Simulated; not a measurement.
# Cost against accuracy in the optics of SnS2 (model structure)

Settings are changed, step by step, from a base run on SnS2 (model structure). The structure is a model built here, which may or may not match a known phase.

Program: an electronic-structure code. Level of theory: DFT, PBE, plane-wave PAW, default files, scalar-relativistic, independent-particle optical response without local fields. Results are calculated unless marked as measured.

### Step 1. Starting point

The cell holds 3 atoms: 1 Sn and 2 S. Cell: a = 3.668 Å, b = 3.668 Å, c = 29.711 Å, α = 90.0°, β = 90.0°, γ = 90.0°. All Ge replaced by Sn in a single layer of GeS2. Vacuum lies along c. The height across the vacuum is the one that the program set for its solve, not the one typed.

Coordinates:

```cif
data_structure
_symmetry_space_group_name_H-M 'P 1'
_symmetry_Int_Tables_number 1
_cell_length_a 3.6681
_cell_length_b 3.6681
_cell_length_c 29.7112
_cell_angle_alpha 90.000
_cell_angle_beta 90.000
_cell_angle_gamma 90.000
_cell_volume 399.75
loop_
_atom_site_label
_atom_site_type_symbol
_atom_site_fract_x
_atom_site_fract_y
_atom_site_fract_z
_atom_site_occupancy
Sn1 Sn 0.00000 0.50000 0.31655 1
S2 S 0.00000 0.00000 0.36629 1
S3 S 0.50000 0.50000 0.26681 1
```

### Step 2. Relaxation

The structure was built or cut out here, so it is relaxed before any spectrum is computed.

This step: DFT, PBE, plane-wave PAW, default files, scalar-relativistic, relaxation.

Contents of input.yaml:

```yaml
crystal:
  lattice:
    - [3.66805766, 0.0, 0.0]
    - [0.0, 3.66805766, 0.0]
    - [0.0, 0.0, 18.80997154]
  atoms:
    - { symbol: Sn, position: [0.0, 0.5, 0.5] }
    - { symbol: S, position: [0.0, 0.0, 0.57856416] }
    - { symbol: S, position: [0.5, 0.5, 0.42143584] }
  periodic: [true, true, false]
kpoints:
  mp_grid: { grid: [6, 6, 1] }
scf:
  occupations: { method: fermi_dirac, width: 0.05 }
hamiltonian:
  xc: pbe
  pseudopotentials: { kind: paw }
output:
  forces: true
  stress: true
relax:
  f_tol: 0.02
  max_steps: 50
  cell: {}
```

The run is started by

```
$ dft run input.yaml --threads 4 --pin off --max-ram 8192MiB --backend cpu --events-out ev --progress --plain --runs-dir out
```

Numbers of over 12 decimals in the logs are rounded to 6 here.

The program printed:

```text
[...]
F+E_penalty+E_count = -7829.22530515 eV   max|allowed force component| = 3.789e-3 eV/Å   (the final SCF, on the basis selected at the relaxed cell)
  cell:  # Å, volume = 425.4664 Å³
    - [3.784189, 0.0, 0]
    - [0.0, 3.784189, 0.0]
    - [0, 0.0, 29.711158]
  atoms:
    - { symbol: Sn, position: [0, 0.500000, 0.316547] }
    - { symbol: S, position: [0, 0.0, 0.368333] }
    - { symbol: S, position: [0.500000, 0.500000, 0.264762] }
[key lines of the parts left out:]
SCF converged after 6 iterations
Free energy (F): -7829.225305 eV
Fermi energy:    -5.374577 eV
P = ½ c Tr σ = 0.0361 N/m
```

It took 6.7 s on 4 threads of Arm Neoverse V2, shared host; peak memory 0.58 GiB; 25 s of CPU time.

With the open boundary the program solves in a cell lengthened to 29.7 Å along the normal; volumes below are of that cell.

The steps of the relaxation:

| step | energy less that of the first step (eV) | largest force component (eV/Å) | volume (Å³) |
| --- | --- | --- | --- |
| 1 | 0.0000 | 1.2809 | 399.75 |
| 2 | -0.1517 | 0.2414 | 411.08 |
| 3 | -0.1694 | 0.0299 | 421.25 |
| 4 | -0.1707 | 0.0049 | 425.47 |
| 5* | -0.1719 | 0.0038 | 425.47 |

Relaxation steps marked * repeat the geometry before them on a plane-wave basis chosen anew for their cell, so energy and pressure can jump there.

Forces are held to the 8 operations that the run works with; a distortion that breaks them can't arise in this run.

| cell as run | before | after | change |
| --- | --- | --- | --- |
| a (Å) | 3.668 | 3.784 | +3.2 % |
| b (Å) | 3.668 | 3.784 | +3.2 % |

The atoms that moved most (Å, along periodic axes as changes of fractional coordinates times the final cell, across vacuum about the mean position):

| atom | dx | dy | dz | length |
| --- | --- | --- | --- | --- |
| S2 | 0.000 | 0.000 | 0.061 | 0.061 |
| S3 | 0.000 | 0.000 | -0.061 | 0.061 |

Final coordinates:

```xyz
3
Lattice="3.7842 0.0000 0.0000 0.0000 3.7842 0.0000 0.0000 0.0000 29.7112" Properties=species:S:1:pos:R:3
Sn    0.0000    1.8921    9.4050
S     0.0000    0.0000   10.9436
S     1.8921    1.8921    7.8664
```

The relaxation ends with a largest force component of 0.0038 eV/Å.

### Step 3. Spectrum

The spectrum is a sum over vertical transitions between filled and empty bands at the fixed density, so many empty bands are needed.

This step: DFT, PBE, plane-wave PAW, default files, scalar-relativistic, independent-particle optical response without local fields.

Contents of input.yaml:

```yaml
crystal:
  lattice:
    - [3.7841893865, 0.0, 0.0]
    - [0.0, 3.7841893865, 0.0]
    - [0.0, 0.0, 18.08]
  atoms:
    - { symbol: Sn, position: [0.0, 0.5, 0.5] }
    - { symbol: S, position: [0.0, 0.0, 0.5850997521] }
    - { symbol: S, position: [0.5, 0.5, 0.4149002479] }
kpoints:
  mp_grid: { grid: [6, 6, 1] }
scf:
  occupations: { method: fixed }
hamiltonian:
  xc: pbe
  pseudopotentials: { kind: paw }
output:
  optics:
    e_range: [0, 15]
    de: 0.05
    sigma: 0.1
    nscf_kmesh: { grid: [16, 16, 1] }
    bands: { spectra_wanted_up_to: 15 }
```

The program printed:

```text
[...]
Crystal: 3 atoms, lattice volume = 258.907 Å³
Basis set: ecut = 420 eV, 5013 PW (Γ)
Bands: 17, of which v1, the nominal top of the filled ones, is band 13 counted from 1 (12 counted from 0)
[...]
k-points: 10 of 36
[...]
SCF 1 converged in 9 iterations: F = -7829.225365 eV  dr2 = 4.43e-13
[...]
SCF converged after 9 iterations
Free energy (F): -7829.225365 eV
[...]
Fermi energy:    -2.696598 eV
[...]
(head of the table of spectra)
# eps_inf(xx yy zz) = 2.747205 2.747205 2.632359
# eps_inf_bands = all
# eps_inf_summed_bands(xx yy zz) = 2.725501 2.725501 2.611081
# eps_inf_completed(xx yy zz) = 2.747205 2.747205 2.632359
# k_sum = mesh_cells
# eps2_relative_error = 0.0009
# eps_inf_relative_error = 0.0038
# f_sum_n_eff(xx yy zz) = 15.982037 15.982037 16.087331 of n_electrons = 26.000000
# f_sum_n_eff_momentum_only(xx yy zz) = 17.378005 17.378005 17.535428
# n_bands = 61
# n_bands_set_by = photon_energy
# valid_up_to_ev = 19.951888
# evaluated_top_ev = 43.550000
# all_electron_strengths = true
# band_completion = completed
# lanczos_steps = 7
# wanted_up_to_ev = 15.000000
# change_inside_cells = 0.0001 (estimated)
```

Run time: 37 s. Hardware: 4 threads; peak memory 1.1 GiB.

Numbers from this step:

```
static polarisability along x                         : 2.514 Å
onset (0.5 % absorbance, or the direct gap if higher) : 1.705 eV
strongest absorbance peak                             : 4.907 eV
peak absorbance                                       : 17.82 %
least direct gap on the mesh                          : 1.700 eV
bands summed                                          : 61
spectra valid up to                                   : 19.95 eV
program's estimate of the k-sum error in Im epsilon   : 0.09 %
electrons in the f-sum                                : 15.98
```

The absorbance of the free sheet, E ∥ x or y has structure finer than the step of the table below, so its rows give means over 0.5 eV, whole bins alone (the curve runs from 0 to 15 eV). Peaks (eV: height): 4.05: 16.1, 4.90: 17.8, 5.60: 12.5, 6.60: 14.0, 7.95: 14.5, 9.20: 11.8, 10.90: 10.5.

The absorbance of the free sheet, E ∥ x or y by photon energy; means over each step:

| photon energy (eV) | absorbance of the free sheet, E ∥ x or y (%) |
| --- | --- |
| 1.0 | 0 |
| 1.5 | 0.116 |
| 2.0 | 1.25 |
| 2.5 | 0.411 |
| 3.0 | 0.674 |
| 3.5 | 1.34 |
| 4.0 | 12.3 |
| 4.5 | 7.36 |
| 5.0 | 13.4 |
| 5.5 | 11.3 |
| 6.0 | 5.89 |
| 6.5 | 11.2 |
| 7.0 | 10.1 |
| 7.5 | 11.2 |
| 8.0 | 12.9 |
| 8.5 | 8.90 |
| 9.0 | 9.44 |
| 9.5 | 7.86 |
| 10.0 | 5.99 |
| 10.5 | 6.73 |
| 11.0 | 9.32 |
| 11.5 | 6.06 |
| 12.0 | 3.88 |
| 12.5 | 2.98 |
| 13.0 | 2.94 |
| 13.5 | 3.05 |
| 14.0 | 3.03 |
| 14.5 | 2.69 |

### Step 4. Sum at the mesh points, 15×15×1

Without k·p interpolation the sum runs over the mesh points alone, as most programs do it; it is cheaper and noisier.

Changes to input.yaml since step 3:

```diff
@@ -21,3 +21,4 @@
     sigma: 0.1
-    nscf_kmesh: { grid: [16, 16, 1] }
+    nscf_kmesh: { grid: [15, 15, 1] }
+    kdotp_interpolation: "off"
     bands: { spectra_wanted_up_to: 15 }
```

The program printed:

```text
[...]
Crystal: 3 atoms, lattice volume = 258.907 Å³
Basis set: ecut = 420 eV, 5013 PW (Γ)
Bands: 17, of which v1, the nominal top of the filled ones, is band 13 counted from 1 (12 counted from 0)
[...]
k-points: 10 of 36
[...]
SCF 1 converged in 9 iterations: F = -7829.225365 eV  dr2 = 4.43e-13
[...]
SCF converged after 9 iterations
Free energy (F): -7829.225365 eV
[...]
Fermi energy:    -2.696598 eV
[...]
(head of the table of spectra)
# eps_inf(xx yy zz) = 2.747676 2.747676 2.632397
# eps_inf_bands = all
# eps_inf_summed_bands(xx yy zz) = 2.725974 2.725974 2.611137
# eps_inf_completed(xx yy zz) = 2.747676 2.747676 2.632397
# k_sum = mesh_points (output.optics.kdotp_interpolation: off)
# eps_inf_relative_error = 0.0004
# f_sum_n_eff(xx yy zz) = 15.983878 15.983878 16.090799 of n_electrons = 26.000000
# f_sum_n_eff_momentum_only(xx yy zz) = 17.378718 17.378718 17.536879
# n_bands = 61
# n_bands_set_by = photon_energy
# valid_up_to_ev = 19.945201
# evaluated_top_ev = 43.400000
# all_electron_strengths = true
# band_completion = completed
# lanczos_steps = 7
# wanted_up_to_ev = 15.000000
```

Wall time 20 s (4 threads); peak memory 0.78 GiB.

The sum runs over mesh points 0.11 Å⁻¹ apart with no interpolation, so peaks are partly noise of the mesh and static values carry its error.

The absorbance of the free sheet has structure finer than the step of the table below, so its rows give means over 0.5 eV, whole bins alone (the curve runs from 0 to 15 eV). Peaks (eV: height): base run 4.05: 16.1, 4.90: 17.8, 5.60: 12.5, 6.60: 14.0, 7.95: 14.5, 9.20: 11.8, 10.90: 10.5; sum at the mesh points, 15×15×1 4.05: 16.6, 4.35: 14.6, 4.95: 16.4, 6.55: 13.6, 7.65: 13.1, 8.00: 14.6, 9.15: 13.6.

The runs together. Absorbance of the free sheet against photon energy; means over each step:

| photon energy (eV) | base run (%) | sum at the mesh points, 15×15×1 (%) |
| --- | --- | --- |
| 1.0 | 0 | 0 |
| 1.5 | 0.116 | 0.131 |
| 2.0 | 1.25 | 1.24 |
| 2.5 | 0.411 | 0.378 |
| 3.0 | 0.674 | 0.695 |
| 3.5 | 1.34 | 1.55 |
| 4.0 | 12.3 | 11.2 |
| 4.5 | 7.36 | 8.06 |
| 5.0 | 13.4 | 13.9 |
| 5.5 | 11.3 | 11.0 |
| 6.0 | 5.89 | 6.01 |
| 6.5 | 11.2 | 10.9 |
| 7.0 | 10.1 | 10.3 |
| 7.5 | 11.2 | 11.3 |
| 8.0 | 12.9 | 12.6 |
| 8.5 | 8.90 | 9.04 |
| 9.0 | 9.44 | 9.49 |
| 9.5 | 7.86 | 7.82 |
| 10.0 | 5.99 | 5.81 |
| 10.5 | 6.73 | 6.98 |
| 11.0 | 9.32 | 9.00 |
| 11.5 | 6.06 | 6.31 |
| 12.0 | 3.88 | 3.77 |
| 12.5 | 2.98 | 3.02 |
| 13.0 | 2.94 | 2.92 |
| 13.5 | 3.05 | 3.04 |
| 14.0 | 3.03 | 3.01 |
| 14.5 | 2.69 | 2.71 |

The static polarisability stays at 2.51 Å and the least direct gap stays at 1.70 eV, in 55 % of the base run's time.

### Step 5. Norm-conserving files

The geometry of step 3 again, with the potentials and the cutoff changed.

Another family of potentials for the same physics.

This step: DFT, PBE, plane waves, norm-conserving files, scalar-relativistic, independent-particle optical response without local fields.

input.yaml, the sections that differ from step 4:

```yaml
hamiltonian:
  xc: pbe
  pseudopotentials: { kind: nc }
output:
  optics:
    e_range: [0, 15]
    de: 0.05
    sigma: 0.1
    nscf_kmesh: { grid: [16, 16, 1] }
    bands: { spectra_wanted_up_to: 15 }
# crystal, kpoints, scf: as in step 4
```

The cutoff isn't typed and follows the default for these files.

The program printed:

```text
[...]
Crystal: 3 atoms, lattice volume = 258.907 Å³
Basis set: ecut = 979.609905 eV, 18073 PW (Γ)
Bands: 17, of which v1, the nominal top of the filled ones, is band 13 counted from 1 (12 counted from 0)
[...]
k-points: 10 of 36
[...]
SCF 1 converged in 8 iterations: F = -2807.686563 eV  dr2 = 1.61e-8
[...]
SCF converged after 8 iterations
Free energy (F): -2807.686563 eV
[...]
Fermi energy:    -2.666773 eV
[...]
(head of the table of spectra)
# eps_inf(xx yy zz) = 2.749347 2.749347 2.634450
# eps_inf_bands = all
# eps_inf_summed_bands(xx yy zz) = 2.727270 2.727270 2.612781
# eps_inf_completed(xx yy zz) = 2.749347 2.749347 2.634450
# k_sum = mesh_cells
# eps2_relative_error = 0.0009
# eps_inf_relative_error = 0.0040
# f_sum_n_eff(xx yy zz) = 16.107538 16.107538 16.202974 of n_electrons = 26.000000
# f_sum_n_eff_momentum_only(xx yy zz) = 19.770391 19.770391 19.896520
# n_bands = 62
# n_bands_set_by = photon_energy
# valid_up_to_ev = 20.321176
# evaluated_top_ev = 43.900000
# band_completion = completed
# lanczos_steps = 10
# wanted_up_to_ev = 15.000000
# change_inside_cells = 0.0001 (estimated)
```

It took 2.3 min on 4 threads; peak memory 2.7 GiB; 8.9 min of CPU time.

Read-outs, printed or worked out from the files:

| Quantity | Value |
| --- | --- |
| static polarisability along x | 2.517 Å |
| onset (0.5 % absorbance, or the direct gap if higher) | 1.700 eV |
| strongest absorbance peak | 4.906 eV |
| peak absorbance | 17.81 % |
| least direct gap on the mesh | 1.695 eV |
| bands summed | 62 |
| spectra valid up to | 20.32 eV |
| electrons in the f-sum | 16.11 |

The absorbance of the free sheet has structure finer than the step of the table below, so its rows give means over 0.5 eV, whole bins alone (the curve runs from 0 to 15 eV). Peaks (eV: height): base run 4.05: 16.1, 4.90: 17.8, 5.60: 12.5, 6.60: 14.0, 7.95: 14.5, 9.20: 11.8, 10.90: 10.5; norm-conserving files 4.05: 16.1, 4.90: 17.8, 5.60: 12.5, 6.60: 14.0, 8.00: 14.5, 9.20: 11.8, 10.90: 10.5.

The runs together. Table of absorbance of the free sheet by photon energy; means over each step:

| photon energy (eV) | base run (%) | norm-conserving files (%) |
| --- | --- | --- |
| 1.0 | 0 | 0 |
| 1.5 | 0.116 | 0.122 |
| 2.0 | 1.25 | 1.23 |
| 2.5 | 0.411 | 0.401 |
| 3.0 | 0.674 | 0.671 |
| 3.5 | 1.34 | 1.32 |
| 4.0 | 12.3 | 12.3 |
| 4.5 | 7.36 | 7.40 |
| 5.0 | 13.4 | 13.4 |
| 5.5 | 11.3 | 11.3 |
| 6.0 | 5.89 | 5.86 |
| 6.5 | 11.2 | 11.1 |
| 7.0 | 10.1 | 10.1 |
| 7.5 | 11.2 | 11.2 |
| 8.0 | 12.9 | 13.0 |
| 8.5 | 8.90 | 8.89 |
| 9.0 | 9.44 | 9.43 |
| 9.5 | 7.86 | 7.93 |
| 10.0 | 5.99 | 6.02 |
| 10.5 | 6.73 | 6.76 |
| 11.0 | 9.32 | 9.37 |
| 11.5 | 6.06 | 6.12 |
| 12.0 | 3.88 | 3.92 |
| 12.5 | 2.98 | 3.02 |
| 13.0 | 2.94 | 2.95 |
| 13.5 | 3.05 | 3.09 |
| 14.0 | 3.03 | 3.08 |
| 14.5 | 2.69 | 2.72 |

The static polarisability hardly moves (2.514 to 2.517 Å), the least direct gap goes from 1.70 to 1.69 eV, the onset stays at 1.70 eV and the strongest peak stays at 4.91 eV, at 3.7 times the base run's time.

### Step 6. Runs side by side

Times are for 4 threads of Arm Neoverse V2, shared host. Results by setting:

| no. | run | static polarisability along x (Å) | least direct gap on the mesh (eV) | time | memory (GiB) |
| --- | --- | --- | --- | --- | --- |
| 1 | spectrum | 2.514 | 1.700 | 37 s | 1.1 |
| 2 | sum at the mesh points, 15×15×1 (k not converged) | 2.514 | 1.700 | 20 s | 0.78 |
| 3 | norm-conserving files | 2.517 | 1.695 | 2.3 min | 2.7 |

### Step 7. Results

| Property | Result |
| --- | --- |
| static polarisability along x | 2.51 Å |
| onset (0.5 % absorbance, or the direct gap if higher) | 1.70 eV |
| strongest absorbance peak | 4.91 eV |
| peak absorbance | 17.8 % |

In words: The static polarisability changes by under 1 % in “norm-conserving files” and “sum at the mesh points, 15×15×1”. In the base run the highest peak of the absorbance is 17.8 % of normally incident light, at 4.91 eV (E ∥ x, up to 15 eV). Excitons and phonon-assisted transitions are missing, and so are local fields; PBE gaps are as a rule too small, which pulls the onset down and the polarisability up. In the base run ε includes the program's bounded estimate of what the bands above those summed add. Spin-orbit coupling is left out although heavy atoms are present. In the base run the cell is 18.1 Å high, and the in-plane polarisability is (ε − 1) times that height over 4π; a run in another cell uses its own height.

[Logs are printed without paths, hosts, clocks, repeated set-up lines and the standing remarks that a program may print on its own settings, such as how far it seeks lower states.]

[Hosts, paths, dates, database ids (printed as entryN), source tags and the programs' standing remarks are cut or masked in the printed files.]
